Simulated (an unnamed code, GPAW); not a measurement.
# Optical spectrum of TlZnCl3 (model structure), level by level, part 2 of 2

How far do the settings move the optical read-outs of TlZnCl3 (model structure)? The cell was made here by substitution or stacking, whether or not such a phase is known. It was built so: All Mn replaced by Zn in the Pm-3m structure of MnTlCl3. The cell is first relaxed with the unnamed code.

GPAW 26.7.0; DFT, RPBE, plane-wave PAW (GPAW data sets), scalar-relativistic, RPA, optical limit.

So far, electronic dielectric constant ε∞, mean over x, y and z (by symmetry where fewer were run): step 5 (dielectric function, RPA) 3.86.

### Step 9. Bootstrap kernel with scissors of 2 eV

A long-range kernel whose strength is iterated with ε.

This step: DFT, RPBE, plane-wave PAW (GPAW data sets), scalar-relativistic, linear-response TDDFT with the bootstrap kernel, optical limit (GPAW 26.7.0).

File df.py:

```python
from gpaw.response.df import DielectricFunction

df = DielectricFunction('full.gpw', frequencies={'type': 'nonlinear', 'domega0': 0.03, 'omega2': 8},
                        ecut=50,
                        eta=0.05,
                        nbands=66,
                        eshift=2,
                        txt='df.txt')
for direction in ['x']:
    df.get_dielectric_function(xc='Bootstrap', direction=direction, filename=f'df_{direction}.csv')
```

Run with:

```sh
> OMP_NUM_THREADS=1 python df.py
```

Numbers of over 12 decimals in the logs are rounded to 6 here.

The log of the run:

```text
Using integrator: PointIntegrator
NonLinearFrequencyDescriptor(from 0.000 to 39.674 eV, 434 points)
Nonperiodic BCs:  [False False False]
Using integrator: PointIntegrator
NonLinearFrequencyDescriptor(from 0.000 to 39.674 eV, 434 points)
Nonperiodic BCs:  [False False False]

Calculating chi0 body with:
    Ground state adapter containing:
    Number of spins: 1
    Number of kpoints: 216
    Number of irreducible kpoints: 20
    Number of completely occupied states: 23
    Number of partially occupied states: 23

    Linear response parametrization:
    q_c: [0.0, 0.0, 0.0]
[...]
Calculating chi0 optical extensions with:
    Ground state adapter containing:
    Number of spins: 1
    Number of kpoints: 216
    Number of irreducible kpoints: 20
    Number of completely occupied states: 23
    Number of partially occupied states: 23

    Linear response parametrization:
    Number of frequency points: 434
    Planewave cutoff: 50.0
    Number of bands: 66
    Number of planewaves: 93
    Broadening (eta): 0.05
Integrating chi0 head and wings.

Symmetries of q_c:
    Direct symmetries (Uq -> q): 48
    Indirect symmetries (TUq -> q): 0
In total 48 allowed symmetries.

20 groups of equivalent kpoints. 90.740741% reduction.

Integral kind: spectral function wings
```

Numbers from this step:

```
electronic dielectric constant ε∞, mean over x, y and z (by symmetry where fewer were run) : 3.863
```

The Im ε has structure finer than the step of the table below, so its rows give means over 0.5 eV, whole bins alone (the curve runs from 0 to 19.9 eV). Peaks (eV: height): base run 4.11: 2.66, 4.84: 3.49, 5.42: 7.99, 6.18: 6.60, 7.44: 3.35, 8.64: 2.25, 10.24: 5.52; bootstrap kernel with scissors of 2 eV 4.56: 3.54, 5.08: 3.54, 6.12: 6.34, 6.76: 9.48, 7.27: 14.6, 12.18: 5.05.

The runs together. The Im ε by photon energy; means over each step:

```tsv
photon energy (eV)	base run	bootstrap kernel with scissors of 2 eV
0.5	0.00541	0.00271
1.0	0.0130	0.00565
1.5	0.0376	0.00915
2.0	0.338	0.0137
2.5	0.642	0.0205
3.0	1.30	0.0331
3.5	0.433	0.0837
4.0	1.42	0.692
4.5	1.36	1.45
5.0	2.93	2.67
5.5	6.05	0.877
6.0	5.43	3.65
6.5	5.42	4.19
7.0	3.39	9.32
7.5	2.19	7.69
8.0	1.36	5.75
8.5	1.58	4.02
9.0	1.33	2.12
9.5	1.34	1.75
10.0	2.91	1.22
10.5	2.93	1.63
11.0	1.87	1.34
11.5	1.66	1.76
12.0	1.65	3.68
12.5	1.29	2.04
13.0	1.07	1.64
13.5	1.16	1.48
14.0	1.20	1.45
14.5	1.21	1.13
15.0	1.50	0.973
15.5	2.04	1.11
16.0	1.47	1.18
16.5	0.703	1.20
17.0	0.588	1.54
17.5	0.591	1.78
18.0	0.540	1.07
18.5	0.512	0.566
19.0	0.468	0.517
19.5	0.485	0.530
```

ε∞ stays at 3.86. Kernel and scissors change together here, so their effects are mixed.

### Step 10. Broadening, 0.02 eV

The broadening is typed; it stands in for lifetimes and for the finite mesh, and it sets peak heights.

This step: DFT, RPBE, plane-wave PAW (GPAW data sets), scalar-relativistic, RPA, optical limit (GPAW 26.7.0).

File df.py:

```python
from gpaw.response.df import DielectricFunction

df = DielectricFunction('full.gpw', frequencies={'type': 'nonlinear', 'domega0': 0.03, 'omega2': 8},
                        ecut=50,
                        eta=0.02,
                        nbands=66,
                        txt='df.txt')
for direction in ['x']:
    df.get_dielectric_function(xc='RPA', direction=direction, filename=f'df_{direction}.csv')
```

Run with:

```sh
> OMP_NUM_THREADS=1 python df.py
```

The log of the run:

```text
Using integrator: PointIntegrator
NonLinearFrequencyDescriptor(from 0.000 to 39.674 eV, 434 points)
Nonperiodic BCs:  [False False False]
Using integrator: PointIntegrator
NonLinearFrequencyDescriptor(from 0.000 to 39.674 eV, 434 points)
Nonperiodic BCs:  [False False False]

Calculating chi0 body with:
    Ground state adapter containing:
    Number of spins: 1
    Number of kpoints: 216
    Number of irreducible kpoints: 20
    Number of completely occupied states: 23
    Number of partially occupied states: 23

    Linear response parametrization:
    q_c: [0.0, 0.0, 0.0]
[...]
Calculating chi0 optical extensions with:
    Ground state adapter containing:
    Number of spins: 1
    Number of kpoints: 216
    Number of irreducible kpoints: 20
    Number of completely occupied states: 23
    Number of partially occupied states: 23

    Linear response parametrization:
    Number of frequency points: 434
    Planewave cutoff: 50.0
    Number of bands: 66
    Number of planewaves: 93
    Broadening (eta): 0.02
Integrating chi0 head and wings.

Symmetries of q_c:
    Direct symmetries (Uq -> q): 48
    Indirect symmetries (TUq -> q): 0
In total 48 allowed symmetries.

20 groups of equivalent kpoints. 90.740741% reduction.

Integral kind: spectral function wings
```

This step gave:

```
electronic dielectric constant ε∞, mean over x, y and z (by symmetry where fewer were run) : 3.857
centre of weight of the strongest loss peak in the window                                  : 17.43 eV
```

The Im ε has structure finer than the step of the table below, so its rows give means over 0.5 eV, whole bins alone (the curve runs from 0 to 19.9 eV). Peaks (eV: height): base run 4.11: 2.66, 4.84: 3.49, 5.42: 7.99, 6.18: 6.60, 7.44: 3.35, 8.64: 2.25, 10.24: 5.52; broadening, 0.02 eV 5.42: 9.91, 5.61: 6.96, 5.92: 6.34, 6.18: 7.31, 6.55: 6.33, 6.82: 6.06, 10.24: 6.48.

The runs together. The Im ε by photon energy; means over each step:

```tsv
photon energy (eV)	base run	broadening, 0.02 eV
0.5	0.00541	0.00216
1.0	0.0130	0.00521
1.5	0.0376	0.0152
2.0	0.338	0.338
2.5	0.642	0.643
3.0	1.30	1.39
3.5	0.433	0.307
4.0	1.42	1.47
4.5	1.36	1.20
5.0	2.93	2.84
5.5	6.05	6.37
6.0	5.43	5.49
6.5	5.42	5.49
7.0	3.39	3.39
7.5	2.19	2.19
8.0	1.36	1.29
8.5	1.58	1.60
9.0	1.33	1.28
9.5	1.34	1.27
10.0	2.91	2.97
10.5	2.93	3.02
11.0	1.87	1.87
11.5	1.66	1.63
12.0	1.65	1.66
12.5	1.29	1.25
13.0	1.07	1.05
13.5	1.16	1.16
14.0	1.20	1.20
14.5	1.21	1.19
15.0	1.50	1.49
15.5	2.04	2.11
16.0	1.47	1.49
16.5	0.703	0.668
17.0	0.588	0.576
17.5	0.591	0.586
18.0	0.540	0.536
18.5	0.512	0.509
19.0	0.468	0.460
19.5	0.485	0.485
```

ε∞ stays at 3.86 and the centre of weight of the strongest loss peak goes from 17.5 to 17.4 eV.

### Step 11. Runs side by side

Missteps, static runs and runs along another axis are left out of this table.

The series side by side:

```tsv
no.	run	electronic dielectric constant ε∞, mean over x, y and z (by symmetry where fewer were run)
1	dielectric function, RPA	3.856
2	local-field cutoff, 20 eV	3.946
3	fewer bands	3.761
4	bootstrap kernel with scissors of 2 eV	3.863
5	broadening, 0.02 eV	3.857
```

### Step 12. Summary of results

| Property | Result |
| --- | --- |
| electronic dielectric constant ε∞, mean over x, y and z (by symmetry where fewer were run) (RPA) | 3.86 |
| centre of weight of the strongest loss peak in the window, first axis | 17.5 eV |

ε∞, missteps apart, moves most in “fewer bands” (-2 %) and “local-field cutoff, 20 eV” (+2 %). It changes by under 1 % in “bootstrap kernel with scissors of 2 eV” and “broadening, 0.02 eV”. On the mesh the gap is 1.40 eV and the least direct gap 1.95 eV, so on this mesh the band edges lie at different points. Across the runs of step 11 the electronic dielectric constant ε∞, mean over x, y and z (by symmetry where fewer were run) runs from 3.76 (fewer bands) to 3.95 (local-field cutoff, 20 eV). In the base spectrum excitons and phonon-assisted transitions are missing; RPBE gaps are as a rule too small, which pulls the onset down and ε∞ up, while the missing spin-orbit coupling works the other way with such heavy atoms. Long-range and bootstrap kernels model the attraction of electron and hole only roughly. Spin-orbit coupling is left out although heavy atoms are present. In this version of GPAW the matrix elements of the optical limit are incomplete, which can lower ε − 1 by up to a tenth where first-row anions or d states rule, and shift it by more in d metals. In the base run the sum runs over mesh points 0.21 Å⁻¹ apart with no interpolation, so peaks are partly noise of the mesh and static values carry its error.

[Machine, clock and banner lines and Python warnings are left out of the logs.]

[Logs are printed without paths, hosts, clocks, repeated set-up lines and the standing remarks that a program may print on its own settings, such as how far it seeks lower states.]

[Hosts, paths, dates, database ids (printed as entryN), source tags and the programs' standing remarks are cut or masked in the printed files.]
